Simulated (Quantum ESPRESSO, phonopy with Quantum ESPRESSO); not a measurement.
# MgO (Periclase): linear response and finite displacements

Do displaced supercells give the phonons of MgO (Periclase) that linear response gives?

Program: Quantum ESPRESSO 7.5. Level of theory: DFT LDA, scalar-relativistic, plane waves, PseudoDojo norm-conserving pseudopotentials. Results are calculated unless marked as measured.

The experiments to compare with:

“Study on Pyrolysis Characteristics of Phosphate Tailings under H2O Atmosphere” (2024, pmc:11084758) reports for MgO, rocksalt, by powder XRD, Rietveld refinement (phase in multiphase steam-pyrolysed phosphate tailings): lattice constant a 4.21322 ± 5e-05 Å [refined as one phase in multiphase pyrolysed phosphate tailings, not a pure sample].

“Infrared Optical Properties of Ferropericlase (Mg1-xFexO): Experiment and Theory” (2007, arxiv:0704.2267) reports for MgO, rocksalt, by infrared reflectance, oscillator fit (wedged single crystal slab, 295 K): ε∞ (high-frequency dielectric constant) 2.95 ± 0.1; infrared mode (TO phonon at Gamma (T1u)) 396.5 cm⁻¹.

Report form: the programs' logs are mostly left out.

The database entry behind the starting cell differs from later determinations by our own check (about 0.1 % long), so it need not match the best structure at ambient conditions.

## (1) Set-up

The structure is cubic, space group Fm-3m (No. 225). Conventional cell: a = 4.217 Å, b = 4.217 Å, c = 4.217 Å, α = 90.00°, β = 90.00°, γ = 90.00°. Mg has 6 O at 2.11 Å nearest. Nearest to O lie 6 Mg at 2.11 Å. Farther neighbours and most contacts between anions are not listed.

Structure file:

```cif
data_structure
_symmetry_space_group_name_H-M 'Fm-3m'
_symmetry_Int_Tables_number 225
_cell_length_a 4.2170
_cell_length_b 4.2170
_cell_length_c 4.2170
_cell_angle_alpha 90.000
_cell_angle_beta 90.000
_cell_angle_gamma 90.000
_cell_volume 74.99
loop_
_atom_site_label
_atom_site_type_symbol
_atom_site_symmetry_multiplicity
_atom_site_Wyckoff_symbol
_atom_site_fract_x
_atom_site_fract_y
_atom_site_fract_z
_atom_site_occupancy
Mg1 Mg 4 a 0.00000 0.00000 0.00000 1
O1 O 4 b 0.00000 0.50000 0.00000 1
```

## (2) A probe with smearing

Before anything dear is run, a loose run with smearing shows whether this is a metal and how far the cell is from rest.

probe.in

```
&CONTROL
  calculation = 'scf'
  prefix      = 'x'
  outdir      = './tmp'
  pseudo_dir  = './pseudo'
  tprnfor     = .true.
  tstress     = .true.
  verbosity   = 'high'
/
&SYSTEM
  ibrav       = 0
  nat         = 2
  ntyp        = 2
  ecutwfc     = 84.0
  occupations = 'smearing'
  smearing    = 'gaussian'
  degauss     = 0.01
/
&ELECTRONS
  conv_thr         = 1.0d-07
  mixing_beta      = 0.7
  electron_maxstep = 100
/
ATOMIC_SPECIES
 Mg     24.3050  Mg.upf
 O      15.9990  O.upf
CELL_PARAMETERS angstrom
    -2.108500000    0.000000000    2.108500000
     0.000000000    2.108500000    2.108500000
    -2.108500000    2.108500000    0.000000000
ATOMIC_POSITIONS crystal
 Mg     0.000000000   0.000000000   0.000000000
 O      0.500000000   0.500000000   0.500000000
K_POINTS automatic
 8 8 8 0 0 0
```

Started as:

```bash
OMP_NUM_THREADS=1 mpirun -n 4 pw.x -nk 4 -in probe.in > probe.out
```

Run time: 2.7 s. Hardware: 4 MPI ranks of Intel Xeon at 2.60GHz (Ice Lake), shared host; 9.8 s of CPU time.

This step gave:

```yaml
volume_per_atom: 9.374 Å³
pressure: -6.528 GPa
gap_on_the_k_mesh: 4.655 eV
```

A gap of 4.7 eV opens on this mesh, so the crystal is taken as an insulator; the start stands at -6.5 GPa.

## (3) Relaxing the cell and atoms

The relaxation runs at a cutoff a fifth above that of the response, since stress converges more slowly with the basis than frequencies do. Forces and stress are brought to rest with tight thresholds.

relax.in

```
&CONTROL
  calculation   = 'vc-relax'
  prefix        = 'x'
  outdir        = './tmp'
  pseudo_dir    = './pseudo'
  tprnfor       = .true.
  tstress       = .true.
  forc_conv_thr = 2.0d-05
  etot_conv_thr = 1.0d-07
  nstep         = 40
/
&SYSTEM
  ibrav       = 0
  nat         = 2
  ntyp        = 2
  ecutwfc     = 101
  occupations = 'fixed'
  nbnd        = 10
/
&ELECTRONS
  conv_thr         = 1.0d-11
  mixing_beta      = 0.7
  electron_maxstep = 100
/
&IONS
/
&CELL
  press_conv_thr = 0.2
/
ATOMIC_SPECIES
 Mg     24.3050  Mg.upf
 O      15.9990  O.upf
CELL_PARAMETERS angstrom
    -2.108500000    0.000000000    2.108500000
     0.000000000    2.108500000    2.108500000
    -2.108500000    2.108500000    0.000000000
ATOMIC_POSITIONS crystal
 Mg     0.000000000   0.000000000   0.000000000
 O      0.500000000   0.500000000   0.500000000
K_POINTS automatic
 10 10 10 0 0 0
```

Started as:

```bash
OMP_NUM_THREADS=1 mpirun -n 4 pw.x -nk 4 -in relax.in > relax.out
```

It took 20 s on 4 MPI ranks.

Step by step:

| step | energy less that of the first step (eV) | largest force (eV/Å) | pressure (GPa) | volume (Å³) |
| --- | --- | --- | --- | --- |
| 1 | 0.0000 | 0.0000 | -6.43 | 18.75 |
| 2 | -0.0149 | 0.0000 | -1.29 | 18.14 |
| 3 | -0.0155 | 0.0000 | 0.09 | 17.99 |
| 4 | -0.0155 | 0.0000 | 0.00 | 18.00 |
| 5 | -0.0155 | 0.0000 | 0.00 | 18.00 |
| 6 | -0.0155 | 0.0000 | 0.00 | 18.00 |

| conventional cell, symmetrised | before | after | change |
| --- | --- | --- | --- |
| a (Å) | 4.217 | 4.160 | -1.3 % |
| b (Å) | 4.217 | 4.160 | -1.3 % |
| c (Å) | 4.217 | 4.160 | -1.3 % |
| volume (Å³/atom) | 9.37 | 9.00 | -4.0 % |

Final coordinates:

```
CELL_PARAMETERS angstrom
-2.08016 0.00000 2.08016
0.00000 2.08016 2.08016
-2.08016 2.08016 0.00000
ATOMIC_POSITIONS crystal
Mg 0.00000 0.00000 0.00000
O 0.50000 0.50000 0.50000
```

The last row of the table of steps is pw.x's closing run on a basis chosen anew for the final cell, so its energy can jump.

Numbers from this step:

| Quantity | Value |
| --- | --- |
| volume per atom | 9.001 Å³ |
| pressure | -0.004 GPa |
| gap on the k-mesh | 5.062 eV |

The volume changes by -4.0 % from the cell with which this run began.

## (4) Self-consistent run for the response

Perturbation theory inherits every error of the wavefunctions, so the threshold is set near the limit of the arithmetic. With a gap, occupations are fixed, which also allows the response to an electric field.

scf.in

```
&CONTROL
  calculation = 'scf'
  prefix      = 'x'
  outdir      = './tmp'
  pseudo_dir  = './pseudo'
  tprnfor     = .true.
  tstress     = .true.
/
&SYSTEM
  ibrav       = 0
  nat         = 2
  ntyp        = 2
  ecutwfc     = 84.0
  occupations = 'fixed'
  nbnd        = 10
/
&ELECTRONS
  conv_thr         = 1.0d-12
  mixing_beta      = 0.7
  electron_maxstep = 100
/
ATOMIC_SPECIES
 Mg     24.3050  Mg.upf
 O      15.9990  O.upf
CELL_PARAMETERS angstrom
    -2.080162565    0.000000000    2.080162565
     0.000000000    2.080162565    2.080162565
    -2.080162565    2.080162565    0.000000000
ATOMIC_POSITIONS crystal
 Mg     0.000000000   0.000000000   0.000000000
 O      0.500000000   0.500000000   0.500000000
K_POINTS automatic
 10 10 10 0 0 0
```

Started as:

```bash
OMP_NUM_THREADS=1 mpirun -n 4 pw.x -nk 4 -in scf.in > scf.out
```

Wall time 4.1 s (4 MPI ranks).

Read from the output:

| Quantity | Value |
| --- | --- |
| pressure | -0.064 GPa |

The cell stands at -0.064 GPa, close enough for phonons.

## (5) Linear response on the mesh

Linear response treats each wavevector in the unit cell, with no supercell; the 2×2×2 mesh fixes the range of the force constants to be had.

ph.in

```
phonons
&INPUTPH
  prefix = 'x'
  outdir = './tmp'
  fildyn = 'x.dyn'
  tr2_ph = 1.0d-18
  epsil  = .true.
  ldisp  = .true.
  nq1    = 2
  nq2    = 2
  nq3    = 2
/
```

Started as:

```bash
OMP_NUM_THREADS=1 mpirun -n 4 ph.x -nk 4 -in ph.in > ph.out
```

Elapsed: 3.3 min, on 4 MPI ranks.

Numbers from this step:

```
miss of the charge sum rule                                        : 4.40e-4 e
largest acoustic frequency at the zone centre before the sum rule  : 3.2 cm⁻¹
highest optical zone-centre mode (no LO-TO term)                   : 409.2 cm⁻¹
lowest optical zone-centre mode                                    : 409.2 cm⁻¹
mean high-frequency dielectric constant                            : 3.171
largest Born charge in size (third of the trace)                   : 1.972 e
lowest mode on the q mesh (acoustic ones at the zone centre apart) : 284.8 cm⁻¹
```

Frequencies (cm⁻¹) at each irreducible wavevector; negative means imaginary. Frequencies by wavevector:

| q (fractions) | star | mode 1 | mode 2 | mode 3 | mode 4 | mode 5 | mode 6 |
| --- | --- | --- | --- | --- | --- | --- | --- |
| 0 0 0 | 1 | 3.2 | 3.2 | 3.2 | 409.2 | 409.2 | 409.2 |
| 0 0 -0.5 | 4 | 284.8 | 284.8 | 370.7 | 370.7 | 551.7 | 576.2 |
| 0 -0.5 -0.5 | 3 | 292.6 | 292.6 | 433.5 | 457.9 | 457.9 | 553.9 |

Born charge (rows field, columns displacement), before the sum rule (e), principal values of the symmetric part by kind of site:

```csv
atom,atoms with these values,low,middle,high,mean
Mg1,1,1.97,1.97,1.97,1.97
O2,1,-1.97,-1.97,-1.97,-1.97
```

In full for O2:

```
-1.97  0.00  0.00
 0.00 -1.97  0.00
 0.00  0.00 -1.97
```

High-frequency dielectric tensor:

```
3.17 0.00 0.00
0.00 3.17 0.00
0.00 0.00 3.17
```

The acoustic modes at Γ come out as far as 3.2 cm⁻¹ from zero, where they should vanish, a small numerical error; the Born charges miss their sum rule by 4.4e-4 e, which is good.

## (6) Fourier transform to real space

The dynamical matrices of the mesh are Fourier-transformed to force constants in real space, after the long-range dipole part is taken out.

q2r.in

```
&INPUT
  fildyn = 'x.dyn'
  zasr   = 'simple'
  flfrc  = 'x.fc'
/
```

Started as:

```bash
q2r.x < q2r.in > q2r.out
```

It took 0.63 s on 1 thread.

## (7) Interpolated phonon bands

From the force constants any wavevector is cheap; points of the mesh come back as solved, but for the sum rule and, in polar crystals, the LO-TO term at Γ; the rest is interpolation.

matdyn.in

```
&INPUT
  asr              = 'simple'
  flfrc            = 'x.fc'
  flfrq            = 'x.freq'
  flvec            = 'x.modes'
  q_in_band_form   = .true.
  q_in_cryst_coord = .true.
/
8
  0.0000000   0.0000000   0.0000000  12  ! GAMMA
  0.0000000   0.5000000   0.5000000  12  ! X
  0.0000000   0.6250000   0.3750000   1  ! U
 -0.3750000   0.3750000   0.0000000  12  ! K
  0.0000000   0.0000000   0.0000000  12  ! GAMMA
  0.0000000   0.5000000   0.0000000  12  ! L
 -0.2500000   0.5000000   0.2500000  12  ! W
  0.0000000   0.5000000   0.5000000   1  ! X
```

Started as:

```bash
matdyn.x -in matdyn.in > matdyn.out
```

It took 0.61 s on 1 thread.

Read from the output:

- lowest frequency on the path: 0 cm⁻¹

Matdyn.x, sum rule simple. Phonon branches along the path, in cm⁻¹:

```csv
point,branch 1,branch 2,branch 3,branch 4,branch 5,branch 6
Γ,0,0,0,409,409,718
halfway,221,221,346,432,432,626
X,293,293,434,458,458,554
halfway,290,326,428,451,466,543
U,285,398,411,432,483,517
jump to K,285,398,411,432,483,517
halfway,231,253,364,373,440,646
Γ,0,0,0,409,409,718
halfway,195,195,330,394,394,683
L,285,285,371,371,552,576
halfway,291,331,407,439,492,540
W,352,382,382,439,496,496
halfway,320,323,422,451,468,534
X,293,293,434,458,458,554
```

All branches are real along the path.

## (8) Sums over the zone

Sums over the zone need many more wavevectors than were solved, so the interpolation is sampled on a dense mesh.

matdyn.in

```
&INPUT
  asr    = 'simple'
  flfrc  = 'x.fc'
  dos    = .true.
  fldos  = 'x.dos'
  nk1    = 19
  nk2    = 19
  nk3    = 19
  deltaE = 1.0
/
```

Started as:

```bash
matdyn.x -in matdyn.in > matdyn.out
```

Wall time 13 s (1 thread).

Numbers from this step:

```
share of modes beyond 3i cm⁻¹ on the dense interpolated mesh : 0
```

The phonon density of states has structure finer than the step of the table below, so its rows give means over 20 cm⁻¹, whole bins alone (the curve runs from 0 to 716 cm⁻¹). Peaks (cm⁻¹: height): total 284.0: 0.0355, 420.0: 0.0347, 448.0: 0.0363, 476.0: 0.0198, 552.0: 0.00962; Mg 284.0: 0.0318, 420.0: 0.0154, 448.0: 0.0157; O 412.0: 0.0210, 440.0: 0.0211, 476.0: 0.0124, 552.0: 0.00873.

Tetrahedra. The phonon density of states by wavenumber; means over each step; values in 1/cm⁻¹/cell:

```
wavenumber (cm⁻¹)    total       Mg        O
               20   1.0e-5   6.0e-6   2.0e-6
               40   5.2e-5   3.1e-5   2.1e-5
               60   1.7e-4   1.1e-4   7.2e-5
               80   3.6e-4   2.2e-4   1.4e-4
              100   5.8e-4   3.6e-4   2.2e-4
              120   8.9e-4   5.5e-4   3.4e-4
              140  0.00128   8.1e-4   4.7e-4
              160  0.00179  0.00115   6.5e-4
              180  0.00246  0.00161   8.5e-4
              200  0.00336  0.00226  0.00109
              220  0.00464  0.00325  0.00139
              240  0.00664  0.00490  0.00174
              260   0.0107  0.00846  0.00219
              280   0.0250   0.0219  0.00314
              300   0.0180   0.0156  0.00248
              320   0.0116  0.00987  0.00169
              340  0.00921  0.00769  0.00152
              360  0.00863  0.00661  0.00203
              380   0.0193  0.00574   0.0136
              400   0.0248  0.00719   0.0176
              420   0.0308   0.0130   0.0178
              440   0.0302   0.0118   0.0184
              460   0.0196  0.00768   0.0119
              480   0.0150  0.00546  0.00950
              500  0.00445  0.00214  0.00230
              520  0.00825  0.00140  0.00686
              540  0.00929   9.2e-4  0.00837
              560  0.00762  0.00107  0.00655
              580  0.00605  0.00144  0.00462
              600  0.00479  0.00149  0.00331
              620  0.00405  0.00142  0.00264
              640  0.00347  0.00129  0.00218
              660  0.00292  0.00112  0.00179
              680  0.00230   9.0e-4  0.00140
              700  0.00151   6.0e-4   9.1e-4
```

## (9) Zone-centre analysis

A rigid shift of the crystal must cost nothing, but grids and finite bases break this; the acoustic sum rule is imposed before the matrix is diagonalised again. With Born charges the intensities follow, and the static dielectric tensor.

dynmat.in

```
&INPUT
  fildyn = 'x.dyn1'
  asr    = 'simple'
  fileig = 'dynmat.eig'
  lperm  = .true.
/
```

Started as:

```bash
dynmat.x -in dynmat.in > dynmat.out
```

It took 0.6 s on 1 thread.

Numbers from this step:

| Item | Value |
| --- | --- |
| highest optical zone-centre mode (no LO-TO term) | 409.1 cm⁻¹ |
| lowest optical zone-centre mode | 409.1 cm⁻¹ |
| mean static dielectric constant | 9.75 |

Unit eigenvectors of the mass-weighted matrix after the sum rule; no LO-TO term. Modes at Γ, with each element's share of the kinetic energy:

```csv
mode,frequency (cm⁻¹),symmetry,Mg %,O %
1,0.0,acoustic,60,40
2,0.0,acoustic,60,40
3,0.0,acoustic,60,40
4,409.2,T1u,40,60
5,409.2,T1u,40,60
6,409.2,T1u,40,60
```

Displacements in mode 5 (409.2 cm⁻¹), the largest set to 1:
```
Mg1  0.00  0.00 -0.66
O2   0.00  0.00  1.00
```

Degenerate modes summed, no LO-TO term. Lines of the infrared spectrum (strongest = 100):

| position (cm⁻¹) | lines merged | label | IR intensity, relative |
| --- | --- | --- | --- |
| 409 | 3 | T1u | 100 |

Static dielectric tensor (ions relaxed, fixed cell):

```
9.75 0.00 0.00
0.00 9.75 0.00
0.00 0.00 9.75
```

The rule moves no optical mode by more than 0.1 cm⁻¹.

## (10) Sum rules set otherwise: a sum rule for molecules or wires on a crystal

This rule also removes rotations, which suits wires and not a crystal; it is tried to see the harm.

dynmat.in

```
&INPUT
  fildyn = 'x.dyn1'
  asr    = 'one-dim'
  fileig = 'dynmat.eig'
  lperm  = .true.
/
```

Started as:

```bash
dynmat.x -in dynmat.in > dynmat.out
```

Wall time 0.58 s (1 thread).

The run ended normally, but on settings that are not sound.

The fault: a sum rule for molecules or wires on a crystal; 1 optical mode is projected out to zero frequency, as if it were a rotation, and the static dielectric tensor is spoilt.

For a crystal the rule has to be 'simple' or 'crystal'.

Zone-centre frequencies as printed; negative means imaginary. Modes:

```csv
mode,frequency (cm⁻¹)
1,0
2,0
3,0
4,0
5,409.2
6,409.2
```

## (11) Sum rules set otherwise (asr crystal)

The rule can be imposed in more than one way; the choices should agree where the raw error is small.

dynmat.in

```
&INPUT
  fildyn = 'x.dyn1'
  asr    = 'crystal'
  fileig = 'dynmat.eig'
  lperm  = .true.
/
```

Started as:

```bash
dynmat.x -in dynmat.in > dynmat.out
```

The job ended after 0.58 s (1 thread).

This step gave:

- highest optical zone-centre mode (no LO-TO term): 409.2 cm⁻¹
- lowest optical zone-centre mode: 409.2 cm⁻¹
- mean static dielectric constant: 9.749

Zone-centre frequencies as printed; negative means imaginary. Modes:

| mode | frequency (cm⁻¹) |
| --- | --- |
| 1 | 0 |
| 2 | 0 |
| 3 | 0 |
| 4 | 409.2 |
| 5 | 409.2 |
| 6 | 409.2 |

Against the first rule no mode moves by more than 0.1 cm⁻¹.

## (12) The LO-TO splitting (1 0 0)

A longitudinal polar mode sets up a macroscopic field that stiffens it; the term hangs on the direction from which q goes to zero.

dynmat.in

```
&INPUT
  fildyn = 'x.dyn1'
  asr    = 'simple'
  fileig = 'dynmat.eig'
  q(1)   = 1.0
  q(2)   = 0.0
  q(3)   = 0.0
/
```

Started as:

```bash
dynmat.x -in dynmat.in > dynmat.out
```

Wall time 0.58 s (1 thread).

This step gave:

```yaml
highest_mode_moved_by_the_lo_to_term: 717.5 cm⁻¹
```

Zone-centre frequencies as printed; negative means imaginary. Modes:

| mode | frequency (cm⁻¹) |
| --- | --- |
| 1 | 0 |
| 2 | 0 |
| 3 | 0 |
| 4 | 409.1 |
| 5 | 409.1 |
| 6 | 717.5 |

The field moves one mode, from 409 to 718 cm⁻¹; the others stay.

## (13) The dispersion under another sum rule (asr all)

The sum rule corrects the force constants themselves, so it can shift branches at any wavevector, low ones most.

matdyn.in

```
&INPUT
  asr              = 'all'
  flfrc            = 'x.fc'
  flfrq            = 'x.freq'
  flvec            = 'x.modes'
  q_in_band_form   = .true.
  q_in_cryst_coord = .true.
/
8
  0.0000000   0.0000000   0.0000000   8  ! GAMMA
  0.0000000   0.5000000   0.5000000   8  ! X
  0.0000000   0.6250000   0.3750000   1  ! U
 -0.3750000   0.3750000   0.0000000   8  ! K
  0.0000000   0.0000000   0.0000000   8  ! GAMMA
  0.0000000   0.5000000   0.0000000   8  ! L
 -0.2500000   0.5000000   0.2500000   8  ! W
  0.0000000   0.5000000   0.5000000   1  ! X
```

Started as:

```bash
matdyn.x -in matdyn.in > matdyn.out
```

Wall time 0.6 s (1 thread).

At the labelled points the branches move by no more than 0.2 cm⁻¹. The log warns that this rule wants the long-range part of the force constants stored apart (write_lr, read_lr) in a polar crystal, which was not done.

## (14) Displaced cells

Forces on all atoms of a supercell with one atom moved give a row of the force constants; symmetry keeps the number of cells small.

phonopy's generate_displacements, with the cell and distance of the script printed below, gave the displaced supercells; each was written as a pw.x input.

disp-001.in

```
&CONTROL
  calculation = 'scf'
  prefix      = 'x'
  outdir      = './tmp'
  pseudo_dir  = './pseudo'
  tprnfor     = .true.
/
&SYSTEM
  ibrav       = 0
  nat         = 16
  ntyp        = 2
  ecutwfc     = 84.0
  occupations = 'fixed'
  nbnd        = 66
/
&ELECTRONS
  conv_thr         = 1.0d-10
  mixing_beta      = 0.7
  electron_maxstep = 100
/
ATOMIC_SPECIES
 Mg     24.3050  Mg.upf
 O      15.9990  O.upf
CELL_PARAMETERS angstrom
    -4.160325130    0.000000000    4.160325130
     0.000000000    4.160325130    4.160325130
    -4.160325130    4.160325130    0.000000000
ATOMIC_POSITIONS crystal
 Mg     0.001699643   0.000000000   0.000000000
 Mg     0.500000000   0.000000000   0.000000000
 Mg     0.000000000   0.500000000   0.000000000
 Mg     0.500000000   0.500000000   0.000000000
 Mg     0.000000000   0.000000000   0.500000000
 Mg     0.500000000   0.000000000   0.500000000
 Mg     0.000000000   0.500000000   0.500000000
 Mg     0.500000000   0.500000000   0.500000000
 O      0.250000000   0.250000000   0.250000000
 O      0.750000000   0.250000000   0.250000000
 O      0.250000000   0.750000000   0.250000000
 O      0.750000000   0.750000000   0.250000000
 O      0.250000000   0.250000000   0.750000000
 O      0.750000000   0.250000000   0.750000000
 O      0.250000000   0.750000000   0.750000000
 O      0.750000000   0.750000000   0.750000000
K_POINTS automatic
 5 5 5 0 0 0
```

Started as:

```bash
OMP_NUM_THREADS=1 pw.x -in disp-001.in > disp-001.out
```

It took 7.3 min on 1 thread.

This step gave:

```
gap on the k-mesh : 5.061 eV
```

## (15) Displaced cells

disp-002.in, as its differences from disp-001.in of step 14:

```diff
@@ -28,3 +28,3 @@
 ATOMIC_POSITIONS crystal
- Mg     0.001699643   0.000000000   0.000000000
+ Mg     0.000000000   0.000000000   0.000000000
  Mg     0.500000000   0.000000000   0.000000000
@@ -36,3 +36,3 @@
  Mg     0.500000000   0.500000000   0.500000000
- O      0.250000000   0.250000000   0.250000000
+ O      0.251699643   0.250000000   0.250000000
  O      0.750000000   0.250000000   0.250000000
```

Started as:

```bash
OMP_NUM_THREADS=1 pw.x -in disp-002.in > disp-002.out
```

Wall time 7.8 min (1 thread).

Read from the output:

```
gap on the k-mesh : 5.062 eV
```

(Part 1 of 2 ends here.)

[Host names and launcher messages were left out of these logs when they were recorded.]

[Logs are printed without paths, hosts, clocks, repeated set-up lines and the standing remarks that a program may print on its own settings, such as how far it seeks lower states.]

[Hosts, paths, dates, database ids (printed as entryN), source tags and the programs' standing remarks are cut or masked in the printed files.]
